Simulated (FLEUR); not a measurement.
# Pr2SeO2: parallel and opposed starts, part 2 of 3

Does Pr2SeO2 prefer parallel or opposed moments?

FLEUR MaX-R8.1; PBE with U = 4.8 eV on Pr f; all-electron FLAPW, Dirac cores, scalar-relativistic bands. The settings are cheaper than careful work needs.

So far. Step 2 (Order 1, typed as ferro ++): After 40 cycles the largest moment stands at 2.01 μB.

### 3. Run 2 (antiferro +-)

Another pattern of signs weighs the neighbour shells otherwise.

Input file inp.xml:

```
<?xml version="1.0" encoding="UTF-8" standalone="no"?>
<fleurInput fleurInputVersion="0.39">
   <comment>
      Pr2SeO2
   </comment>
   <calculationSetup>
      <cutoffs Kmax="3.9" Gmax="11.7" GmaxXC="11.7" numbands="0"/>
      <scfLoop itmax="130" minDistance="0.0001" maxIterBroyd="15" imix="Anderson" alpha="0.05" precondParam="0.0" spinf="2.0" sdNocoIR="T"/>
      <coreElectrons ctail="T" frcor="F" kcrel="0" coretail_lmax="0"/>
      <xcFunctional name="pbe" relativisticCorrections="F"/>
      <magnetism jspins="2"/>
      <soc l_soc="F" theta="0.0" phi="0.0" spav="F"/>
      <expertModes spex="0" secvar="F"/>
      <geometryOptimization l_f="F" forcealpha="1.0" forcemix="BFGS" epsdisp="0.00001" epsforce="0.00001"/>
      <ldaU l_linMix="F" mixParam="0.05" spinf="1.0"/>
   </calculationSetup>
   <cell>
      <bzIntegration valenceElectrons="54.0" mode="hist" fermiSmearingEnergy="0.01469973">
         <kPointListSelection listName="default-1"/>
         <xi:include xmlns:xi="http://www.w3.org/2001/XInclude" href="kpts.xml"> </xi:include>
      </bzIntegration>
      <xi:include xmlns:xi="http://www.w3.org/2001/XInclude" href="sym.xml"> </xi:include>
      <bulkLattice scale="1.0">
         <bravaisMatrix>
            <row-1>    7.5759120335591943     0.0000000000000000     0.0000000000000000</row-1>
            <row-2>   -3.7879560167607003     6.5609322779001236     0.0000000000000000</row-2>
            <row-3>    0.0000000000000000     0.0000000000000000    13.2866643820625985</row-3>
         </bravaisMatrix>
      </bulkLattice>
   </cell>
   <atomSpecies>
      <species name="Praseodymi2.001" element="Pr" atomicNumber="59">
         <mtSphere radius="2.73" gridPoints="903" logIncrement="0.015"/>
         <atomicCutoffs lmax="12" lnonsphr="8"/>
         <electronConfig flipSpins="F">
            <coreConfig>(1s1/2) (2s1/2) (2p1/2) (2p3/2) (3s1/2) (3p1/2) (3p3/2) (4s1/2) (3d3/2) (3d5/2) (4p1/2) (4p3/2) (4d3/2) (4d5/2)</coreConfig>
            <valenceConfig>(5s1/2) (5p1/2) (5p3/2) (6s1/2) (4f5/2) (4f7/2)</valenceConfig>
            <stateOccupation state="(4f5/2)" spinUp="0.7862142857143" spinDown="0.4995"/>
            <stateOccupation state="(4f7/2)" spinUp="1.7142857142857" spinDown="0.0"/>
         </electronConfig>
         <energyParameters s="6" p="6" d="5" f="4"/>
         <ldaU l="3" U="4.8" J="0.0" l_amf="F"/>
         <lo type="SCLO" l="0" n="5" eDeriv="0"/>
         <lo type="SCLO" l="1" n="5" eDeriv="0"/>
      </species>
      <species name="Praseodymi-2.001" element="Pr" atomicNumber="59">
         <mtSphere radius="2.73" gridPoints="903" logIncrement="0.015"/>
         <atomicCutoffs lmax="12" lnonsphr="8"/>
         <electronConfig flipSpins="F">
            <coreConfig>(1s1/2) (2s1/2) (2p1/2) (2p3/2) (3s1/2) (3p1/2) (3p3/2) (4s1/2) (3d3/2) (3d5/2) (4p1/2) (4p3/2) (4d3/2) (4d5/2)</coreConfig>
            <valenceConfig>(5s1/2) (5p1/2) (5p3/2) (6s1/2) (4f5/2) (4f7/2)</valenceConfig>
            <stateOccupation state="(4f5/2)" spinUp="0.4995" spinDown="0.7862142857143"/>
            <stateOccupation state="(4f7/2)" spinUp="0.0" spinDown="1.7142857142857"/>
         </electronConfig>
         <energyParameters s="6" p="6" d="5" f="4"/>
         <ldaU l="3" U="4.8" J="0.0" l_amf="F"/>
         <lo type="SCLO" l="0" n="5" eDeriv="0"/>
         <lo type="SCLO" l="1" n="5" eDeriv="0"/>
      </species>
      <species name="Selenium (Se)" element="Se" atomicNumber="34">
         <mtSphere radius="2.8" gridPoints="925" logIncrement="0.014"/>
         <atomicCutoffs lmax="12" lnonsphr="8"/>
         <electronConfig flipSpins="F">
            <coreConfig>(1s1/2) (2s1/2) (2p1/2) (2p3/2) (3s1/2) (3p1/2) (3p3/2)</coreConfig>
            <valenceConfig>(4s1/2) (3d3/2) (3d5/2) (4p1/2) (4p3/2)</valenceConfig>
            <stateOccupation state="(4p1/2)" spinUp="0.666667" spinDown="0.666667"/>
            <stateOccupation state="(4p3/2)" spinUp="1.333333" spinDown="1.333333"/>
         </electronConfig>
         <energyParameters s="4" p="4" d="3" f="4"/>
      </species>
      <species name="Oxygen (O)" element="O" atomicNumber="8">
         <mtSphere radius="1.54" gridPoints="509" logIncrement="0.021"/>
         <atomicCutoffs lmax="12" lnonsphr="8"/>
         <electronConfig flipSpins="F">
            <coreConfig>(1s1/2)</coreConfig>
            <valenceConfig>(2s1/2) (2p1/2) (2p3/2)</valenceConfig>
            <stateOccupation state="(2p1/2)" spinUp="0.666667" spinDown="0.666667"/>
            <stateOccupation state="(2p3/2)" spinUp="1.333333" spinDown="1.333333"/>
         </electronConfig>
         <energyParameters s="2" p="2" d="3" f="4"/>
      </species>
   </atomSpecies>
   <atomGroups>
      <atomGroup species="Praseodymi2.001">
         <relPos label="                   1">1.000/3.000 -1.000/3.000 .2900000000</relPos>
         <force calculate="T" relaxXYZ="TTT"/>
      </atomGroup>
      <atomGroup species="Praseodymi-2.001">
         <relPos label="                   2">-1.000/3.000 1.000/3.000 -.2900000000</relPos>
         <force calculate="T" relaxXYZ="TTT"/>
      </atomGroup>
      <atomGroup species="Selenium (Se)">
         <relPos label="                   3">.0000000000 .0000000000 .0000000000</relPos>
         <force calculate="T" relaxXYZ="TTT"/>
      </atomGroup>
      <atomGroup species="Oxygen (O)">
         <relPos label="                   4">1.000/3.000 -1.000/3.000 -.3800000000</relPos>
         <force calculate="T" relaxXYZ="TTT"/>
      </atomGroup>
      <atomGroup species="Oxygen (O)">
         <relPos label="                   5">-1.000/3.000 1.000/3.000 .3800000000</relPos>
         <force calculate="T" relaxXYZ="TTT"/>
      </atomGroup>
   </atomGroups>
   <output dos="F" band="F" slice="F">
      <bandDOS minEnergy="-.5*Htr" maxEnergy="0.5*Htr" sigma="0.015" storeEVData="T"/>
      <plotting iplot="0" polar="F">
         <plot TwoD="T" vec1="  1.0  0.0  0.0" vec2="  0.0  1.0  0.0" vec3="  0.0  0.0  1.0" zero="  0.0  0.0  0.0" file="plot"/>
      </plotting>
      <moessbauerParams electricFieldGradient="F" isomerShift="F" coreHyperfine="F" valenceHyperfine="F"/>
   </output>
</fleurInput>
```

Input file crystal.txt:

```
Pr2SeO2
&input film=F cartesian=F /
4.00900000002  0.00000000000  0.00000000000
-2.00450000000  3.47189584379  0.00000000000
0.00000000000  0.00000000000  7.03100000000
1.8897261246
1.0 1.0 1.0

5
59 0.33333333333  0.66666666667  0.29000000000 : 2.001
59 0.66666666667  0.33333333333  0.71000000000 : -2.001
34 0.00000000000  0.00000000000  0.00000000000
8 0.33333333333  0.66666666667  0.62000000000
8 0.66666666667  0.33333333333  0.38000000000

&kpt div1=6 div2=6 div3=6 gamma=T /
```

Command:

```
$ OMP_NUM_THREADS=1 inpgen -f crystal.txt > inpgen.log  # inp.xml is then edited as shown
$ OMP_NUM_THREADS=1 mpirun -n 4 fleur_MPI > fleur.log
```

The log of the run:

```text
[banner, memory and clock lines left out]
Welcome to FLEUR        (www.flapw.de)
      MaX-Release 8.1          (www.max-centre.eu)

 ========== k-point set info ==========
 Selected k-point list: default-1
 k-point list type: mesh
 0 x 0 x 0
 Number of k points: 36

 ------------Calculation Setup---------------------------
 Number of PE/node        :            4
 Number of OMP-threads    :            1
 k-points in parallel     :            4
 pe's per k-point         :            1
 No of k-point loops      :            9
 Eigenvalue solver        :       lapack
 Number of basis functions:          713
 Approximate size of matrices (H+S) per k-point:         0.015 GB
 Iteration:     1   Distance:      37.93173976 me/bohr^3
 Iteration:     2   Distance:      30.73577099 me/bohr^3
 Iteration:     3   Distance:      23.99141393 me/bohr^3
 Iteration:     4   Distance:      18.13898629 me/bohr^3
 Iteration:     5   Distance:       9.83350003 me/bohr^3
 Iteration:     6   Distance:       2.33054058 me/bohr^3
 Iteration:     7   Distance:       1.92380141 me/bohr^3
 Iteration:     8   Distance:       0.80465404 me/bohr^3
 Iteration:     9   Distance:       0.53715919 me/bohr^3
 Iteration:    10   Distance:       0.48215156 me/bohr^3
[... 26 iterations left out ...]
 Iteration:    37   Distance:       0.00349605 me/bohr^3
 Iteration:    38   Distance:       0.00376749 me/bohr^3
 Iteration:    39   Distance:       0.00573943 me/bohr^3
 Iteration:    40   Distance:       0.00311764 me/bohr^3
 Iteration:    41   Distance:       0.00269669 me/bohr^3
 Iteration:    42   Distance:       0.00107366 me/bohr^3
 Iteration:    43   Distance:       0.00028280 me/bohr^3
 Iteration:    44   Distance:       0.00027246 me/bohr^3
 Iteration:    45   Distance:       0.00017707 me/bohr^3
 Iteration:    46   Distance:       0.00007235 me/bohr^3

 ********************************************************************
 Run finished successfully
 Stop message:
   all done
 ********************************************************************

--- out.xml (last complete iteration) ---
<iteration numberForCurrentRun="   46" overallNumber="   46">
         [... left out ...]
         <bandgap value="2.3721953020" units="eV"/>
         <sumValenceSingleParticleEnergies value="-17.4728461105" units="Htr"/>
         <FermiEnergy value="0.3535967756" units="Htr"/>
         <valenceDensity>
            <mtCharges spin="1">
               <mtCharge atomType="1" total="6.3412615" s="1.0317767" p="2.8903063" d="0.3415641" f="2.0628961"/>
               <mtCharge atomType="2" total="4.3322989" s="1.0291237" p="2.8793563" d="0.3195659" f="0.0894319"/>
               <mtCharge atomType="3" total="7.8419672" s="0.8964569" p="1.9289196" d="5.0070889" f="0.0067660"/>
               <mtCharge atomType="4" total="2.4927148" s="0.7699147" p="1.7197705" d="0.0025972" f="0.0003712"/>
               <mtCharge atomType="5" total="2.4832440" s="0.7691816" p="1.7107117" d="0.0028723" f="0.0004100"/>
            </mtCharges>
            <mtCharges spin="2">
               <mtCharge atomType="1" total="4.3322993" s="1.0291237" p="2.8793563" d="0.3195661" f="0.0894320"/>
               <mtCharge atomType="2" total="6.3412605" s="1.0317767" p="2.8903062" d="0.3415639" f="2.0628954"/>
               <mtCharge atomType="3" total="7.8419672" s="0.8964569" p="1.9289196" d="5.0070889" f="0.0067660"/>
               <mtCharge atomType="4" total="2.4832436" s="0.7691816" p="1.7107113" d="0.0028723" f="0.0004100"/>
               <mtCharge atomType="5" total="2.4927152" s="0.7699147" p="1.7197709" d="0.0025972" f="0.0003712"/>
            </mtCharges>
            <spinDependentCharge spin="1" total="27.0000003" interstitial="3.5085138" mtSpheres="23.4914865"/>
            <spinDependentCharge spin="2" total="26.9999997" interstitial="3.5085138" mtSpheres="23.4914860"/>
            <totalCharge value="54.0000000000"/>
         </valenceDensity>
         [... left out ...]
         <magneticMomentsInMTSpheres units="muBohr">
            <globalMagMoment atomType="1" vec="0.00000   0.00000   2.00897"/>
            <localMagMoment atomType="1" vec="0.00000   0.00000   2.00897"/>
            <globalMagMoment atomType="2" vec="0.00000   0.00000  -2.00896"/>
            <localMagMoment atomType="2" vec="0.00000   0.00000  -2.00896"/>
            <globalMagMoment atomType="3" vec="0.00000   0.00000   0.00000"/>
            <localMagMoment atomType="3" vec="0.00000   0.00000   0.00000"/>
            <globalMagMoment atomType="4" vec="0.00000   0.00000   0.00947"/>
            <localMagMoment atomType="4" vec="0.00000   0.00000   0.00947"/>
            <globalMagMoment atomType="5" vec="0.00000   0.00000  -0.00947"/>
            <localMagMoment atomType="5" vec="0.00000   0.00000  -0.00947"/>
         </magneticMomentsInMTSpheres>
         [... left out ...]
         <totalEnergy value="   -21066.6081072427" units="Htr">
            <sumOfEigenvalues value="   -12874.8487639249">
               <coreElectrons value="-12857.3759178144"/>
               <valenceElectrons value="-17.4728461105"/>
            </sumOfEigenvalues>
            <densityCoulombPotentialIntegral value="-34694.8550836678"/>
            <densityEffectivePotentialIntegral value="-35397.7484351640"/>
            <chargeDenXCDenIntegral value="-538.6719071312"/>
            <FockExchangeEnergyValence value="0.0000000000"/>
            <FockExchangeEnergyCore value="0.0000000000"/>
         [... left out ...]
            <dftUCorrection value="-0.3401772968"/>
            <tkbTimesEntropy value="0.0093764679"/>
            <freeEnergy value="-21066.6174837106"/>
            <extrapolationTo0K value="-21066.6127954767"/>
         </totalEnergy>
         [... left out ...]
         <ldaUDensityMatrixConvergence>
            <distance spin="1" distance="0.000005"/>
            <distance spin="2" distance="0.000005"/>
         </ldaUDensityMatrixConvergence>
         <densityConvergence units="me/bohr^3">
            <chargeDensity spin="1" distance="0.0000534767"/>
            <chargeDensity spin="2" distance="0.0000486611"/>
            <overallChargeDensity distance="0.0000722563"/>
            <spinDensity distance="0.0000723488"/>
         </densityConvergence>
      </iteration>
```

It took 7.2 min on 4 MPI ranks of Arm Neoverse V2, shared host; peak memory 0.59 GiB.

Spin moment in the muffin-tin sphere by atom:

```
atom  spin moment in the muffin-tin sphere (μB)
 Pr1                                       2.01
 Pr2                                      -2.01
 Se3                                       0.00
  O4                                       0.01
  O5                                      -0.01
```

Read from the output:

* free energy: -573251.8652 eV
* program's band gap on this mesh (in a metal only a level spacing): 2.372 eV
* magnetization: 0 μB
* final state: antiferromagnetic

It lies 0.299 meV a seeded atom under the first start, and its largest moment is 2.01 μB against 2.01 μB.

### 4. An attempt with other settings

A slip in the input shows what the program catches and what it lets pass.

Input file inp.xml:

```
<?xml version="1.0" encoding="UTF-8" standalone="no"?>
<fleurInput fleurInputVersion="0.39">
   <comment>
      Pr2SeO2
   </comment>
   <calculationSetup>
      <cutoffs Kmax="3.9" Gmax="11.7" GmaxXC="11.7" numbands="0"/>
      <scfLoop itmax="75" minDistance="0.0001" maxIterBroyd="15" imix="Anderson" alpha="0.05" precondParam="0.0" spinf="2.0" sdNocoIR="T"/>
      <coreElectrons ctail="T" frcor="F" kcrel="0" coretail_lmax="0"/>
      <xcFunctional name="pbe" relativisticCorrections="F"/>
      <magnetism jspins="2"/>
      <soc l_soc="F" theta="0.0" phi="0.0" spav="F"/>
      <expertModes spex="0" secvar="F"/>
      <geometryOptimization l_f="F" forcealpha="1.0" forcemix="BFGS" epsdisp="0.00001" epsforce="0.00001"/>
      <ldaU l_linMix="F" mixParam="0.05" spinf="1.0"/>
   </calculationSetup>
   <cell>
      <bzIntegration valenceElectrons="52.0" mode="hist" fermiSmearingEnergy="0.01469973">
         <kPointListSelection listName="default-1"/>
         <xi:include xmlns:xi="http://www.w3.org/2001/XInclude" href="kpts.xml"> </xi:include>
      </bzIntegration>
      <xi:include xmlns:xi="http://www.w3.org/2001/XInclude" href="sym.xml"> </xi:include>
      <bulkLattice scale="1.0">
         <bravaisMatrix>
            <row-1>    7.5759120335591943     0.0000000000000000     0.0000000000000000</row-1>
            <row-2>   -3.7879560167607003     6.5609322779001236     0.0000000000000000</row-2>
            <row-3>    0.0000000000000000     0.0000000000000000    13.2866643820625985</row-3>
         </bravaisMatrix>
      </bulkLattice>
   </cell>
   <atomSpecies>
      <species name="Praseodymi2.001" element="Pr" atomicNumber="59">
         <mtSphere radius="2.73" gridPoints="903" logIncrement="0.015"/>
         <atomicCutoffs lmax="12" lnonsphr="8"/>
         <electronConfig flipSpins="F">
            <coreConfig>(1s1/2) (2s1/2) (2p1/2) (2p3/2) (3s1/2) (3p1/2) (3p3/2) (4s1/2) (3d3/2) (3d5/2) (4p1/2) (4p3/2) (4d3/2) (4d5/2)</coreConfig>
            <valenceConfig>(5s1/2) (5p1/2) (5p3/2) (6s1/2) (4f5/2) (4f7/2)</valenceConfig>
            <stateOccupation state="(4f5/2)" spinUp="0.7862142857143" spinDown="0.4995"/>
            <stateOccupation state="(4f7/2)" spinUp="1.7142857142857" spinDown="0.0"/>
         </electronConfig>
         <energyParameters s="6" p="6" d="5" f="4"/>
         <ldaU l="3" U="4.8" J="0.0" l_amf="F"/>
         <lo type="SCLO" l="0" n="5" eDeriv="0"/>
         <lo type="SCLO" l="1" n="5" eDeriv="0"/>
      </species>
      <species name="Selenium (Se)" element="Se" atomicNumber="34">
         <mtSphere radius="2.8" gridPoints="925" logIncrement="0.014"/>
         <atomicCutoffs lmax="12" lnonsphr="8"/>
         <electronConfig flipSpins="F">
            <coreConfig>(1s1/2) (2s1/2) (2p1/2) (2p3/2) (3s1/2) (3p1/2) (3p3/2)</coreConfig>
            <valenceConfig>(4s1/2) (3d3/2) (3d5/2) (4p1/2) (4p3/2)</valenceConfig>
            <stateOccupation state="(4p1/2)" spinUp="0.666667" spinDown="0.666667"/>
            <stateOccupation state="(4p3/2)" spinUp="1.333333" spinDown="1.333333"/>
         </electronConfig>
         <energyParameters s="4" p="4" d="3" f="4"/>
      </species>
      <species name="Oxygen (O)" element="O" atomicNumber="8">
         <mtSphere radius="1.54" gridPoints="509" logIncrement="0.021"/>
         <atomicCutoffs lmax="12" lnonsphr="8"/>
         <electronConfig flipSpins="F">
            <coreConfig>(1s1/2)</coreConfig>
            <valenceConfig>(2s1/2) (2p1/2) (2p3/2)</valenceConfig>
            <stateOccupation state="(2p1/2)" spinUp="0.666667" spinDown="0.666667"/>
            <stateOccupation state="(2p3/2)" spinUp="1.333333" spinDown="1.333333"/>
         </electronConfig>
         <energyParameters s="2" p="2" d="3" f="4"/>
      </species>
   </atomSpecies>
   <atomGroups>
      <atomGroup species="Praseodymi2.001">
         <relPos label="                   1">1.000/3.000 -1.000/3.000 .2900000000</relPos>
         <relPos label="                   2">-1.000/3.000 1.000/3.000 -.2900000000</relPos>
         <force calculate="T" relaxXYZ="TTT"/>
      </atomGroup>
      <atomGroup species="Selenium (Se)">
         <relPos label="                   3">.0000000000 .0000000000 .0000000000</relPos>
         <force calculate="T" relaxXYZ="TTT"/>
      </atomGroup>
      <atomGroup species="Oxygen (O)">
         <relPos label="                   4">1.000/3.000 -1.000/3.000 -.3800000000</relPos>
         <relPos label="                   5">-1.000/3.000 1.000/3.000 .3800000000</relPos>
         <force calculate="T" relaxXYZ="TTT"/>
      </atomGroup>
   </atomGroups>
   <output dos="F" band="F" slice="F">
      <bandDOS minEnergy="-.5*Htr" maxEnergy="0.5*Htr" sigma="0.015" storeEVData="T"/>
      <plotting iplot="0" polar="F">
         <plot TwoD="T" vec1="  1.0  0.0  0.0" vec2="  0.0  1.0  0.0" vec3="  0.0  0.0  1.0" zero="  0.0  0.0  0.0" file="plot"/>
      </plotting>
      <moessbauerParams electricFieldGradient="F" isomerShift="F" coreHyperfine="F" valenceHyperfine="F"/>
   </output>
</fleurInput>
```

Input file crystal.txt:

```
Pr2SeO2
&input film=F cartesian=F /
4.00900000002  0.00000000000  0.00000000000
-2.00450000000  3.47189584379  0.00000000000
0.00000000000  0.00000000000  7.03100000000
1.8897261246
1.0 1.0 1.0

5
59 0.33333333333  0.66666666667  0.29000000000 : 2.001
59 0.66666666667  0.33333333333  0.71000000000 : 2.001
34 0.00000000000  0.00000000000  0.00000000000
8 0.33333333333  0.66666666667  0.62000000000
8 0.66666666667  0.33333333333  0.38000000000

&kpt div1=6 div2=6 div3=6 gamma=T /
```

The log of the run:

```text
[banner, memory and clock lines left out]
Welcome to FLEUR        (www.flapw.de)
      MaX-Release 8.1          (www.max-centre.eu)

 ========== k-point set info ==========
 Selected k-point list: default-1
 k-point list type: mesh
 0 x 0 x 0
 Number of k points: 36

 ------------Calculation Setup---------------------------
 Number of PE/node        :            4
 Number of OMP-threads    :            1
 k-points in parallel     :            4
 pe's per k-point         :            1
 No of k-point loops      :            9
 Eigenvalue solver        :       lapack
 Number of basis functions:          713
 Approximate size of matrices (H+S) per k-point:         0.008 GB
************FLEUR-Warning*****************
Error message: Starting density not charge neutral
Error occurred in subroutine: stden.f90
Hint: Your electronic configuration might be broken
Error from PE:0/4
*****************************************
Warnings not ignored. To make the warning nonfatal create a file 'JUDFT_WARN_ONLY' in the working directory or start FLEUR with the -warn_only command line option.
Memory (rank 0): 0.034 GB (peak 0.036 GB)
```

Wall time 3 s (4 MPI ranks); peak memory 0.13 GiB.

The run ended with an error.

The program's message: “Starting density not charge neutral”

The fault in the input: two valence electrons too few.

valenceElectrons must match the valence configurations of all atoms.

### 5. The states side by side

Free energies are divided by the number of seeded atoms.

Orders:

```
       start        final state  typed order kept  energy over the lowest (meV a seeded atom)  largest sphere moment (μB)  net moment (μB a primitive cell)  mesh matched  CPU time (s)
    ferro ++      ferromagnetic               yes                                       0.299                       2.007                             4.011           yes         755.9
antiferro +-  antiferromagnetic               yes                                           0                       2.009                                 0           yes          1732
```

(Continued in part 3 of 3.)

[Logs and program files are shortened in this print: banners, set-up blocks, solver, clock and traceback lines can be left out without a mark of their own.]

[Logs are printed without paths, hosts, clocks, repeated set-up lines and the standing remarks that a program may print on its own settings, such as how far it seeks lower states.]

[Hosts, paths, dates, database ids (printed as entryN), source tags and the programs' standing remarks are cut or masked in the printed files.]

[Where a cell is said to come from a database of computed structures, the database is the Materials Project.]
